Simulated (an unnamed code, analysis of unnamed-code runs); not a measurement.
# Migration in SrClF (P4/nmm): Cu_i hop between interstitial places, charge +1

How high is the barrier when Cu changes place in SrClF (P4/nmm)? The case: Cu_i hop between interstitial places, charge +1, in a cell of 48 host atoms with 1 Cu put in.

Program: the unnamed code. Level of theory: plane-wave PAW DFT, LDA; nudged elastic band between two relaxed defect structures at fixed charge in a uniform background. Results are calculated unless marked as measured.

**1. The starting structure**

The cell holds 49 atoms: 16 Sr, 16 Cl, 16 F and 1 Cu. Cell: a = 8.036 Å, b = 8.036 Å, c = 13.596 Å, α = 90.0°, β = 90.0°, γ = 90.0°. It derives from SrClF (space group P4/nmm). Nearest the centre at fractional (0.125, 0.125, 0.250): Cu49 at 1.42 Å, Cl4 at 1.72 Å, Cl3 at 1.72 Å, Sr2 at 2.47 Å, Sr1 at 2.47 Å, Cl16 at 3.32 Å, Cl28 at 3.32 Å, Cl27 at 3.32 Å. The cell carries charge +1.

The cell's shortest repeat is 8.0 Å.

**2. Relaxation of the start point, charge +1**

A barrier is counted from a minimum, so both ends are relaxed first. Small random displacements break the symmetry of the ideal sites, so that the defect can distort if it gains by it. The charge of +1 is set by the electron count, and a uniform background keeps the cell neutral.

File qp1.start/input.yaml:

```yaml
crystal:
  lattice:
    - [8.03625778, 0.0, 0.0]
    - [0.0, 8.03625778, 0.0]
    - [0.0, 0.0, 13.59642757]
  atoms:
    - { symbol: Sr, position: [0.0, 0.25, 0.39902938] }
    - { symbol: Sr, position: [0.25, 0.0, 0.10097062] }
    - { symbol: Cl, position: [0.25, 0.0, 0.32194763] }
    - { symbol: Cl, position: [0.0, 0.25, 0.17805237] }
    - { symbol: F, position: [0.25, 0.25, 0.0] }
    - { symbol: F, position: [0.0, 0.0, 0.0] }
    - { symbol: Sr, position: [0.0, 0.25, 0.89902938] }
    - { symbol: Sr, position: [0.25, 0.0, 0.60097062] }
    - { symbol: Cl, position: [0.25, 0.0, 0.82194763] }
    - { symbol: Cl, position: [0.0, 0.25, 0.67805237] }
    - { symbol: F, position: [0.25, 0.25, 0.5] }
    - { symbol: F, position: [0.0, 0.0, 0.5] }
    - { symbol: Sr, position: [0.0, 0.75, 0.39902938] }
    - { symbol: Sr, position: [0.25, 0.5, 0.10097062] }
    - { symbol: Cl, position: [0.25, 0.5, 0.32194763] }
    - { symbol: Cl, position: [0.0, 0.75, 0.17805237] }
    - { symbol: F, position: [0.25, 0.75, 0.0] }
    - { symbol: F, position: [0.0, 0.5, 0.0] }
    - { symbol: Sr, position: [0.0, 0.75, 0.89902938] }
    - { symbol: Sr, position: [0.25, 0.5, 0.60097062] }
    - { symbol: Cl, position: [0.25, 0.5, 0.82194763] }
    - { symbol: Cl, position: [0.0, 0.75, 0.67805237] }
    - { symbol: F, position: [0.25, 0.75, 0.5] }
    - { symbol: F, position: [0.0, 0.5, 0.5] }
    - { symbol: Sr, position: [0.5, 0.25, 0.39902938] }
    - { symbol: Sr, position: [0.75, 0.0, 0.10097062] }
    - { symbol: Cl, position: [0.75, 0.0, 0.32194763] }
    - { symbol: Cl, position: [0.5, 0.25, 0.17805237] }
    - { symbol: F, position: [0.75, 0.25, 0.0] }
    - { symbol: F, position: [0.5, 0.0, 0.0] }
    - { symbol: Sr, position: [0.5, 0.25, 0.89902938] }
    - { symbol: Sr, position: [0.75, 0.0, 0.60097062] }
    - { symbol: Cl, position: [0.75, 0.0, 0.82194763] }
    - { symbol: Cl, position: [0.5, 0.25, 0.67805237] }
    - { symbol: F, position: [0.75, 0.25, 0.5] }
    - { symbol: F, position: [0.5, 0.0, 0.5] }
    - { symbol: Sr, position: [0.5, 0.75, 0.39902938] }
    - { symbol: Sr, position: [0.75, 0.5, 0.10097062] }
    - { symbol: Cl, position: [0.75, 0.5, 0.32194763] }
    - { symbol: Cl, position: [0.5, 0.75, 0.17805237] }
    - { symbol: F, position: [0.75, 0.75, 0.0] }
    - { symbol: F, position: [0.5, 0.5, 0.0] }
    - { symbol: Sr, position: [0.5, 0.75, 0.89902938] }
    - { symbol: Sr, position: [0.75, 0.5, 0.60097062] }
    - { symbol: Cl, position: [0.75, 0.5, 0.82194763] }
    - { symbol: Cl, position: [0.5, 0.75, 0.67805237] }
    - { symbol: F, position: [0.75, 0.75, 0.5] }
    - { symbol: F, position: [0.5, 0.5, 0.5] }
    - { symbol: Cu, position: [0.25, 0.25, 0.25] }
total_charge: 1
basis:
  ecutwfc: 420
  xc_grid: 2
hamiltonian:
  xc: lda
kpoints:
  mp_grid: { grid: [1, 1, 1] }
scf:
  occupations: { method: fixed }
  max_iter: 150
output:
  forces: true
relax:
  f_tol: 0.02
  max_steps: 70
  random_displacement: { amplitude: 0.03, seed: 1244 }
```

Run with:

```bash
> dft run input.yaml --threads 4 --pin off --max-ram 7536MiB --backend cpu --events-out ev --progress --plain --runs-dir out
```

Numbers of over 12 decimals in the logs are rounded to 6 here.

Output:

```text
[... repeated set-up lines and file paths are left out, and long positions are rounded to six places ...]
The last accepted step is kept in <dir> (removed where the run ends without a failure and the disk answers)
Engine: dft, x86_64-unknown-linux-gnu
Pseudopotentials: kind: paw
Pseudopotential: Sr, paw, valence charge 10, recommended cutoff 420 eV (normal), Sr.paw
Pseudopotential: Cl, paw, valence charge 7, recommended cutoff 420 eV (normal), Cl.paw
Pseudopotential: F, paw, valence charge 7, recommended cutoff 420 eV (normal), F.paw
Pseudopotential: Cu, paw, valence charge 19, recommended cutoff 420 eV (normal), Cu.paw
Functional definition: SPW92
  exchange = slater_x
  correlation = pw_c
Crystal: 49 atoms, lattice volume = 878.077 Å³
Basis set: ecut = 420 eV, 17213 PW (Γ), exchange–correlation on 108×108×192 points (8 copies of the dense FFT grid, shifted against one another)
Bands: 250, of which v1, the nominal top of the filled ones, is band 201 counted from 1 (200 counted from 0)
Symmetry: 1 space group operations
k-points: 1
Non-local potential: Sr, projectors of the file, l = 0: 3, l = 1: 2, l = 2: 2
Non-local potential: Cl, projectors of the file, l = 0: 2, l = 1: 2, l = 2: 2
Non-local potential: F, projectors of the file, l = 0: 2, l = 1: 2, l = 2: 1
Non-local potential: Cu, projectors of the file, l = 0: 3, l = 1: 2, l = 2: 3, l = 3: 1
PAW form: soft (Blöchl's): semilocal exchange-correlation on the pseudo side does not see the compensation charge
PAW frozen core: Sr, regenerated for the run's functional, and the local potential with it (the file was generated under x = pbe(κ = 0.804, μ = 0.219515), c = pbe(β = 0.066725))
PAW frozen core: Cl, regenerated for the run's functional, and the local potential with it (the file was generated under x = pbe(κ = 0.804, μ = 0.219515), c = pbe(β = 0.066725))
PAW frozen core: F, regenerated for the run's functional, and the local potential with it (the file was generated under x = pbe(κ = 0.804, μ = 0.219515), c = pbe(β = 0.066725))
PAW frozen core: Cu, regenerated for the run's functional, and the local potential with it (the file was generated under x = pbe(κ = 0.804, μ = 0.219515), c = pbe(β = 0.066725))
PAW one-centre angular grid: Sr, 110 points (default); XC on 64 Gauss nodes
PAW one-centre angular grid: Cl, 110 points (default); XC on 64 Gauss nodes
PAW one-centre angular grid: F, 110 points (default); XC on 64 Gauss nodes
PAW one-centre angular grid: Cu, 590 points (default); XC on 64 Gauss nodes
Initial density: superposition of atomic densities (neutral atoms scaled as one to the charged cell's electrons: chi_scale 0, normalization atom), corrected by the library's trained network
Initial wavefunctions: pseudopotential atomic-orbital guess
Functional: x = slater, c = lda
SCF iter   1: F=—  HF=-91191.449775 eV  |F-HF|=—  |Δ(HF+E_count)|=         —  Δρ=9.76e-3  dr2=7.41e-1  ethr=1.77e-3  ⟨swp⟩=10.0  Hψ=851  notcnv=0  defer=47
preconditioner: auto → Resta (q_TF=auto, 2.395 Å⁻¹)  ε∞=3.3  [insulator: Δε(μ)=4.032 eV  Ē_g=15.845 eV  n_scr=190 (ndim 8)  ℏωp=23.8 eV  f_vac=0.000  ε∞_Penn≈3.3]
SCF iter   2: F=—  HF=-91191.282945 eV  |F-HF|=—  |Δ(HF+E_count)|=   1.67e-1  Δρ=5.11e-3  dr2=1.71e-1  ethr=1.84e-4  ⟨swp⟩=3.0  Hψ=473  notcnv=0  defer=47
SCF iter   3: F=—  HF=-91191.258205 eV  |F-HF|=—  |Δ(HF+E_count)|=   2.47e-2  Δρ=4.24e-3  dr2=1.09e-1  ethr=4.26e-5  ⟨swp⟩=6.0  Hψ=427  notcnv=0  defer=47
SCF iter   4: F=—  HF=-91191.229847 eV  |F-HF|=—  |Δ(HF+E_count)|=   2.84e-2  Δρ=1.33e-3  dr2=1.35e-2  ethr=2.72e-5  ⟨swp⟩=3.0  Hψ=473  notcnv=0  defer=47
SCF iter   5: F=—  HF=-91191.226844 eV  |F-HF|=—  |Δ(HF+E_count)|=   3.00e-3  Δρ=4.60e-4  dr2=1.88e-3  ethr=3.37e-6  ⟨swp⟩=4.0  Hψ=413  notcnv=0  defer=47
SCF iter   6: F=—  HF=-91191.227910 eV  |F-HF|=—  |Δ(HF+E_count)|=   1.07e-3  Δρ=8.90e-5  dr2=5.86e-5  ethr=4.68e-7  ⟨swp⟩=4.0  Hψ=355  notcnv=0  defer=47
SCF iter   7: F=—  HF=-91191.227916 eV  |F-HF|=—  |Δ(HF+E_count)|=   5.98e-6  Δρ=6.16e-5  dr2=2.33e-5  ethr=2.49e-9  ⟨swp⟩=5.0  Hψ=951  notcnv=0
SCF iter   8: F=-91191.227909 eV  HF=-91191.227916 eV  |F-HF|=6.32e-6  |Δ(HF+E_count)|=   1.32e-8  Δρ=3.60e-5  dr2=6.90e-6  ethr=2.49e-9  ⟨swp⟩=5.0  Hψ=814  notcnv=0
SCF 1 converged in 8 iterations: F = -91191.227909 eV  dr2 = 6.90e-6
  greatest PAW one-centre occupation: 1.000 electrons in one spin orbital (limit 2), on the Cu atom at site 48 (counted from 0), in its partial waves of l = 1
relax step   1: F+E_penalty+E_count = -91191.22790921 eV  Δ(F+E_penalty+E_count) = +0.000e0 eV  max|allowed force component| = 1.548e0 eV/Å  Δτ_max = 0.0000 Å  (8 SCF iters, dr2 threshold 1.00e-5 eV, accepted)
[... the SCF cycles and remarks between the steps are left out from here to the last step ...]
relax step   2: F+E_penalty+E_count = -91191.80354971 eV  Δ(F+E_penalty+E_count) = -5.756e-1 eV  max|allowed force component| = 6.633e-1 eV/Å  Δτ_max = 0.1948 Å  (7 SCF iters, dr2 threshold 1.00e-4 eV, accepted)
relax step   3: F+E_penalty+E_count = -91191.93786413 eV  Δ(F+E_penalty+E_count) = -1.343e-1 eV  max|allowed force component| = 2.604e-1 eV/Å  Δτ_max = 0.1128 Å  (7 SCF iters, dr2 threshold 2.75e-5 eV, accepted)
relax step   4: F+E_penalty+E_count = -91191.97666926 eV  Δ(F+E_penalty+E_count) = -3.881e-2 eV  max|allowed force component| = 3.909e-2 eV/Å  Δτ_max = 0.0522 Å  (6 SCF iters, dr2 threshold 1.05e-5 eV, accepted)
SCF iter   1: F=—  HF=-91191.979363 eV  |F-HF|=—  |Δ(HF+E_count)|=         —  Δρ=8.67e-4  dr2=6.29e-3  ethr=1.48e-5  ⟨swp⟩=6.0  Hψ=530  notcnv=0  defer=47
SCF iter   2: F=—  HF=-91191.977516 eV  |F-HF|=—  |Δ(HF+E_count)|=   1.85e-3  Δρ=3.89e-4  dr2=1.21e-3  ethr=1.57e-6  ⟨swp⟩=2.0  Hψ=370  notcnv=0  defer=47
SCF iter   3: F=—  HF=-91191.977084 eV  |F-HF|=—  |Δ(HF+E_count)|=   4.32e-4  Δρ=1.35e-4  dr2=9.88e-5  ethr=3.02e-7  ⟨swp⟩=2.0  Hψ=408  notcnv=0  defer=47
SCF iter   4: F=—  HF=-91191.978607 eV  |F-HF|=—  |Δ(HF+E_count)|=   1.52e-3  Δρ=1.32e-4  dr2=9.51e-5  ethr=2.46e-8  ⟨swp⟩=3.0  Hψ=413  notcnv=0  defer=47
SCF iter   5: F=—  HF=-91191.978585 eV  |F-HF|=—  |Δ(HF+E_count)|=   2.24e-5  Δρ=3.15e-5  dr2=5.44e-6  ethr=2.37e-8  ⟨swp⟩=2.0  Hψ=408  notcnv=0  defer=46
SCF iter   6: F=—  HF=-91191.978584 eV  |F-HF|=—  |Δ(HF+E_count)|=   1.26e-6  Δρ=6.47e-6  dr2=3.30e-7  ethr=1.35e-9  ⟨swp⟩=2.0  Hψ=408  notcnv=0  defer=46
SCF iter   7: F=-91191.978583 eV  HF=-91191.978583 eV  |F-HF|=3.36e-9  |Δ(HF+E_count)|=   2.95e-8  Δρ=2.42e-6  dr2=3.94e-8  ethr=2.49e-11  ⟨swp⟩=4.0  Hψ=820  notcnv=0
SCF 5 converged in 7 iterations: F = -91191.978583 eV  dr2 = 3.94e-8
relax step   5: F+E_penalty+E_count = -91191.97858348 eV  Δ(F+E_penalty+E_count) = -1.914e-3 eV  max|allowed force component| = 3.069e-3 eV/Å  Δτ_max = 0.0156 Å  (7 SCF iters, accepted)
SCF converged after 7 iterations
Free energy (F): -91191.978583 eV
Harris-Foulkes:  -91191.978583 eV  (|F-HF|=3.36e-9)
Internal energy: -91191.978583 eV  (E = F + TS)
E sigma→0 (E₀):  -91191.978583 eV
Fermi energy:    6.699037 eV
--- Per-component energies (eV) ---
  E_band       = -2160.112974
  E_kinetic    = 10142.488448
  E_local      = -30258.256800  (includes V_loc(G=0)·N_el)
  E_nonlocal   = 5400.826741
  E_hartree    = 10533.718820
  E_xc         = -5805.639413
  E_vxc        = -6300.963990  (∫ρ·V_xc dr)
  E_paw        = -56163.765144  (= ΣΔE_a)
  E_vpaw       = -2211.674512  (= ΣTr[D̂ρ^β])
  E_aug_tail   = 0.034295  (compensation charges beyond the density's cutoff)
  E_ewald      = -25051.401251
  E_core_change = 10.015722  (= ΣΔE_core)
  E_smearing   = -0.000000  (= −TS)
  E_closure    = 0.000000  (closes the sum)
  E_deformation_potential = 15.770095  (in the stress; not in F)
  Σ components = -91191.978583   (vs F -91191.978583, Δ=0.00e0)
--- Forces (eV/Å), atoms counted from 1 ---
  atom   1  Sr    -0.00273332    -0.00024947    -0.00069205
  atom   2  Sr     0.00015450    -0.00254954     0.00013345
  atom   3  Cl    -0.00000426    -0.00087256     0.00143292
  atom   4  Cl    -0.00110919     0.00015026    -0.00147559
  [... 7 atoms left out ...]
  atom  12  F      0.00033016     0.00049873     0.00039367
  [... 2 atoms left out ...]
  atom  15  Cl     0.00021626     0.00078382     0.00144747
  atom  16  Cl     0.00079907     0.00017298    -0.00070137
  [... 10 atoms left out ...]
  atom  27  Cl     0.00009797     0.00068638     0.00108059
  atom  28  Cl     0.00076061     0.00001587    -0.00138901
  [... 20 atoms left out ...]
  atom  49  Cu    -0.00042126    -0.00077549     0.00127019
  max |Σ_I F_I| component: 9.66e-6 eV/Å
--- Relaxed structure (5 steps of the walk, 5 accepted, 0 SCFs on fresh bases) ---
  F+E_penalty+E_count = -91191.97858348 eV   max|allowed force component| = 3.069e-3 eV/Å
  atoms:
    - { symbol: Sr, position: [-0.007987, 0.249668, 0.410990] }
    - { symbol: Sr, position: [0.250550, -0.008927, 0.088924] }
    - { symbol: Cl, position: [0.250577, 0.003657, 0.325123] }
    - { symbol: Cl, position: [0.004535, 0.249644, 0.174780] }
    [... 7 atoms left out ...]
    - { symbol: F, position: [-0.001339, -0.003378, 0.502318] }
    [... 2 atoms left out ...]
    - { symbol: Cl, position: [0.250559, 0.495705, 0.325136] }
    - { symbol: Cl, position: [0.005424, 0.749644, 0.178443] }
    [... 10 atoms left out ...]
    - { symbol: Cl, position: [0.750567, 0.004524, 0.321451] }
    - { symbol: Cl, position: [0.496629, 0.249657, 0.174773] }
    [... 20 atoms left out ...]
    - { symbol: Cu, position: [0.250597, 0.249707, 0.249919] }
```

It took 17 s on 4 threads of Intel Xeon 6975P-C (Granite Rapids), shared host; peak memory 0.92 GiB.

The steps of the relaxation:

```csv
step,energy less that of the first step (eV),largest force component (eV/Å)
1,0.0000,1.5481
2,-0.5756,0.6633
3,-0.7100,0.2604
4,-0.7488,0.0391
5,-0.7507,0.0031
```

The atoms that moved most (Å, from the sites as typed, ahead of the random displacement, the mean shift of all atoms taken out):

```csv
atom,dx,dy,dz,length
Sr14,0.000,0.069,-0.164,0.177
Sr25,0.069,0.000,0.163,0.177
Sr1,-0.069,0.000,0.163,0.177
Sr2,0.000,-0.069,-0.163,0.177
F17,0.000,0.000,-0.117,0.117
F35,0.000,0.000,0.116,0.116
Sr19,-0.023,0.000,-0.077,0.081
Sr44,0.000,0.023,0.077,0.081
```

Neighbours of Cu49 at the end:

```csv
atom,distance (Å)
Cl28,2.226
Cl4,2.226
Cl15,2.226
Cl3,2.226
Sr14,3.018
Sr2,3.019
Sr25,3.019
Sr1,3.019
```

Numbers from this step:

- free energy: -91191.9786 eV
- r.m.s. move of the farther half of the atoms: 0.04279 Å
- largest move from the ideal geometry of this structure, a common shift of the far atoms taken out: 0.1775 Å

The relaxation gained 0.751 eV and ended with a largest force component of 0.0031 eV/Å.

**3. Relaxation of the end point, charge +1**

The end point is relaxed in the same cell and settings, so that the two energies compare. Atoms more than 3.2 Å from the middle of the hop start where the first relaxation left them, the nearer ones on or close to their ideal places, with small random displacements.

File qp1.end/input.yaml:

```yaml
crystal:
  lattice:
    - [8.03625778, 0.0, 0.0]
    - [0.0, 8.03625778, 0.0]
    - [0.0, 0.0, 13.59642757]
  atoms:
    - { symbol: Sr, position: [0.0, 0.25, 0.39902938] }
    - { symbol: Sr, position: [0.25, 0.0, 0.10097062] }
    - { symbol: Cl, position: [0.25, 0.0, 0.32194763] }
    - { symbol: Cl, position: [0.0, 0.25, 0.17805237] }
    - { symbol: F, position: [0.24951492, 0.24951202, -0.00172162] }
[... 5 atom lines left out ...]
    - { symbol: F, position: [0.2495144, 0.24953505, 0.50173866] }
    - { symbol: F, position: [-0.00238462, -0.00350433, 0.50236401] }
[... 2 atom lines left out ...]
    - { symbol: Cl, position: [0.24951298, 0.49557904, 0.32518158] }
    - { symbol: Cl, position: [0.00437863, 0.74951788, 0.17848897] }
[... 10 atom lines left out ...]
    - { symbol: Cl, position: [0.74952112, 0.00439766, 0.32149701] }
    - { symbol: Cl, position: [0.49558368, 0.24953096, 0.17481829] }
[... 20 atom lines left out ...]
    - { symbol: Cu, position: [0.0, 0.0, 0.25] }
total_charge: 1
basis:
  ecutwfc: 420
  xc_grid: 2
hamiltonian:
  xc: lda
kpoints:
  mp_grid: { grid: [1, 1, 1] }
scf:
  occupations: { method: fixed }
  max_iter: 150
output:
  forces: true
relax:
  f_tol: 0.02
  max_steps: 70
  random_displacement: { amplitude: 0.01, seed: 1244 }
```

Output:

```text
[...]
Crystal: 49 atoms, lattice volume = 878.077 Å³
Basis set: ecut = 420 eV, 17213 PW (Γ), exchange–correlation on 108×108×192 points (8 copies of the dense FFT grid, shifted against one another)
Bands: 250, of which v1, the nominal top of the filled ones, is band 201 counted from 1 (200 counted from 0)
Symmetry: 1 space group operations
k-points: 1
[...]
SCF iter   1: F=—  HF=-91191.508463 eV  |F-HF|=—  |Δ(HF+E_count)|=         —  Δρ=9.72e-3  dr2=7.41e-1  ethr=1.77e-3  ⟨swp⟩=10.0  Hψ=851  notcnv=0  defer=46
[...]
SCF iter   8: F=-91191.288402 eV  HF=-91191.288407 eV  |F-HF|=4.78e-6  |Δ(HF+E_count)|=   4.21e-7  Δρ=3.13e-5  dr2=5.31e-6  ethr=2.49e-9  ⟨swp⟩=5.0  Hψ=768  notcnv=0
SCF 1 converged in 8 iterations: F = -91191.288402 eV  dr2 = 5.31e-6
[...]
[... 10 atoms left out ...]
  atom  27  Cl    -0.00421506     0.00027275     0.00127029
  atom  28  Cl     0.00014752     0.00044403     0.00107399
  [... 20 atoms left out ...]
  atom  49  Cu     0.00019167    -0.00052591     0.00008308
  max |Σ_I F_I| component: 6.03e-5 eV/Å
--- Relaxed structure (5 steps of the walk, 5 accepted, 0 SCFs on fresh bases) ---
  F+E_penalty+E_count = -91191.97854308 eV   max|allowed force component| = 5.890e-3 eV/Å
  atoms:
    - { symbol: Sr, position: [-0.000143, 0.258188, 0.411177] }
    - { symbol: Sr, position: [0.258488, -0.000442, 0.088793] }
    - { symbol: Cl, position: [0.245741, -0.000454, 0.325275] }
    - { symbol: Cl, position: [-0.000153, 0.245459, 0.174688] }
    - { symbol: F, position: [0.251787, 0.252632, -0.002483] }
    [... 9 atoms left out ...]
    - { symbol: Cl, position: [0.244911, 0.499538, 0.321547] }
    - { symbol: Cl, position: [-0.000153, 0.753644, 0.174701] }
    [... 10 atoms left out ...]
    - { symbol: Cl, position: [0.753933, -0.000460, 0.325272] }
    - { symbol: Cl, position: [0.499841, 0.244607, 0.178422] }
    [... 20 atoms left out ...]
    - { symbol: Cu, position: [-0.000165, -0.000429, 0.249980] }
[key lines of the parts left out:]
SCF converged after 7 iterations
Free energy (F): -91191.978543 eV
Fermi energy:    6.702178 eV
```

Elapsed: 12 s, on 4 threads; peak memory 0.94 GiB.

Relaxation path:

```csv
step,energy less that of the first step (eV),largest force component (eV/Å)
1,0.0000,1.2939
2,-0.4961,0.7135
3,-0.6728,0.1455
4,-0.6881,0.0467
5,-0.6901,0.0059
```

The atoms that moved most (Å, from the sites as typed, ahead of the random displacement):

```csv
atom,dx,dy,dz,length
Sr1,-0.003,0.067,0.165,0.178
Sr2,0.067,-0.003,-0.165,0.178
Sr13,0.045,-0.068,0.141,0.163
Sr26,-0.068,0.046,-0.141,0.163
Sr14,0.046,-0.068,0.138,0.161
Sr25,-0.068,0.046,-0.138,0.160
F29,-0.014,0.026,-0.091,0.096
F23,0.026,-0.014,0.091,0.095
```

Neighbours of Cu49 at the end:

```csv
atom,distance (Å)
Cl4,2.225
Cl27,2.226
Cl3,2.226
Cl16,2.226
Sr26,3.020
Sr1,3.020
Sr13,3.020
Sr2,3.021
```

This step gave:

```yaml
free_energy: -91191.9785 eV
r_m_s_move_of_the_farther_half_of_the_atoms: 0.04337 Å
largest_move_from_the_ideal_geometry_of_this_structure_a_common_shift_of_the_far_atoms_taken_out: 0.1794 Å
```

The relaxation gained 0.690 eV and ended with a largest force component of 0.0059 eV/Å. The end lies within 1 meV of the start.

(Part 1 of 3 ends here.)

[Logs are printed without paths, hosts, clocks, repeated set-up lines and the standing remarks that a program may print on its own settings, such as how far it seeks lower states.]

[Hosts, paths, dates, database ids (printed as entryN), source tags and the programs' standing remarks are cut or masked in the printed files.]
